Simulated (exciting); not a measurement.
Consider SiS2, space group I-42d.

```
S Si
1.0
    -2.71000    2.71000    4.35900
     2.71000   -2.71000    4.35900
     2.71000    2.71000   -4.35900
S Si
4 2
Direct
  0.10220 0.62500 0.97720
  0.87500 0.89780 0.52280
  0.64780 0.12500 0.02280
  0.37500 0.35220 0.47720
  0.75000 0.25000 0.50000
  0.00000 0.00000 0.00000
```

Absorber: atom 5, with 4 S at 2.13 Å (distorted tetrahedral, site symmetry -4). Method: exciting, all-electron LAPW+lo, LDA, exchange and screened direct term (singlet BSE), 3×3×3 shifted k points, 43 conduction bands, |G+q| up to 3 bohr⁻¹, full RPA screening with nempty = 77, Lorentzian half width 0.45 eV.

Question: Predict the Si K near-edge structure at this level.

Bound core exciton? Yes on this mesh: the first bright state (over 5 % of the brightest) lies at -0.71 eV from the Kohn–Sham onset and at -0.99 eV from the lowest bare transition of its own mesh; weaker or dark states reach down to -1.72 eV. Maxima (height): -0.6 eV (1.00), 7.1 eV (0.17) and 9.6 eV (0.16).

Energy from the Kohn–Sham onset, core level to the lowest empty state found on the meshes used; Im ε in relative units:

| E (eV) | Im ε |
| --- | --- |
| -4.5 | 0.02 |
| -4.0 | 0.02 |
| -3.5 | 0.03 |
| -3.0 | 0.04 |
| -2.5 | 0.07 |
| -2.0 | 0.11 |
| -1.5 | 0.23 |
| -1.0 | 0.62 |
| -0.5 | 0.94 |
| 0.0 | 0.50 |
| 0.5 | 0.40 |
| 1.0 | 0.35 |
| 1.5 | 0.32 |
| 2.0 | 0.28 |
| 2.5 | 0.24 |
| 3.0 | 0.20 |
| 3.5 | 0.17 |
| 4.0 | 0.15 |
| 4.5 | 0.14 |
| 5.0 | 0.13 |
| 5.5 | 0.14 |
| 6.0 | 0.15 |
| 6.5 | 0.15 |
| 7.0 | 0.17 |
| 7.5 | 0.16 |
| 8.0 | 0.17 |
| 8.5 | 0.16 |
| 9.0 | 0.14 |
| 9.5 | 0.15 |
| 10.0 | 0.15 |
| 10.5 | 0.15 |
| 11.0 | 0.15 |
| 11.5 | 0.14 |
| 12.0 | 0.13 |
| 12.5 | 0.12 |
| 13.0 | 0.12 |
| 13.5 | 0.11 |
| 14.0 | 0.11 |
| 14.5 | 0.10 |
| 15.0 | 0.11 |
| 15.5 | 0.11 |

A mesh of 27 points doesn't converge binding energies, and fine structure above the first lines is partly noise of the mesh. Exchange and the short-range direct term aren't converged in the kernel cutoff. The zero comes from the unshifted 3×3×4 ground-state mesh; it is exact only where the band minimum lies on that mesh. The structure is a published determination, not relaxed.

Wall times in the study that this comes from, which may hold more runs than are used here (exciting, LDA, LAPW, SiS2, 6 atoms), all on 2 MPI ranks of Intel Xeon 6975P-C (Granite Rapids), shared host:

| run | k-mesh | empty bands | runs | wall time |
| --- | --- | --- | --- | --- |
| SCF | 3×3×4 | – | 2 | 2.3 to 2.7 min each |
| core-level BSE | 3×3×3 | 43 | 1 | 28 min |

Each time is that of one step. Some steps read the files of earlier runs, which need not all be listed here.

[Banner, clock and machine lines of the logs are left out without a mark of their own.]

[Logs are printed without paths, hosts, clocks, repeated set-up lines and the standing remarks that a program may print on its own settings, such as how far it seeks lower states.]

[Hosts, paths, dates, database ids (printed as entryN), source tags and the programs' standing remarks are cut or masked in the printed files.]
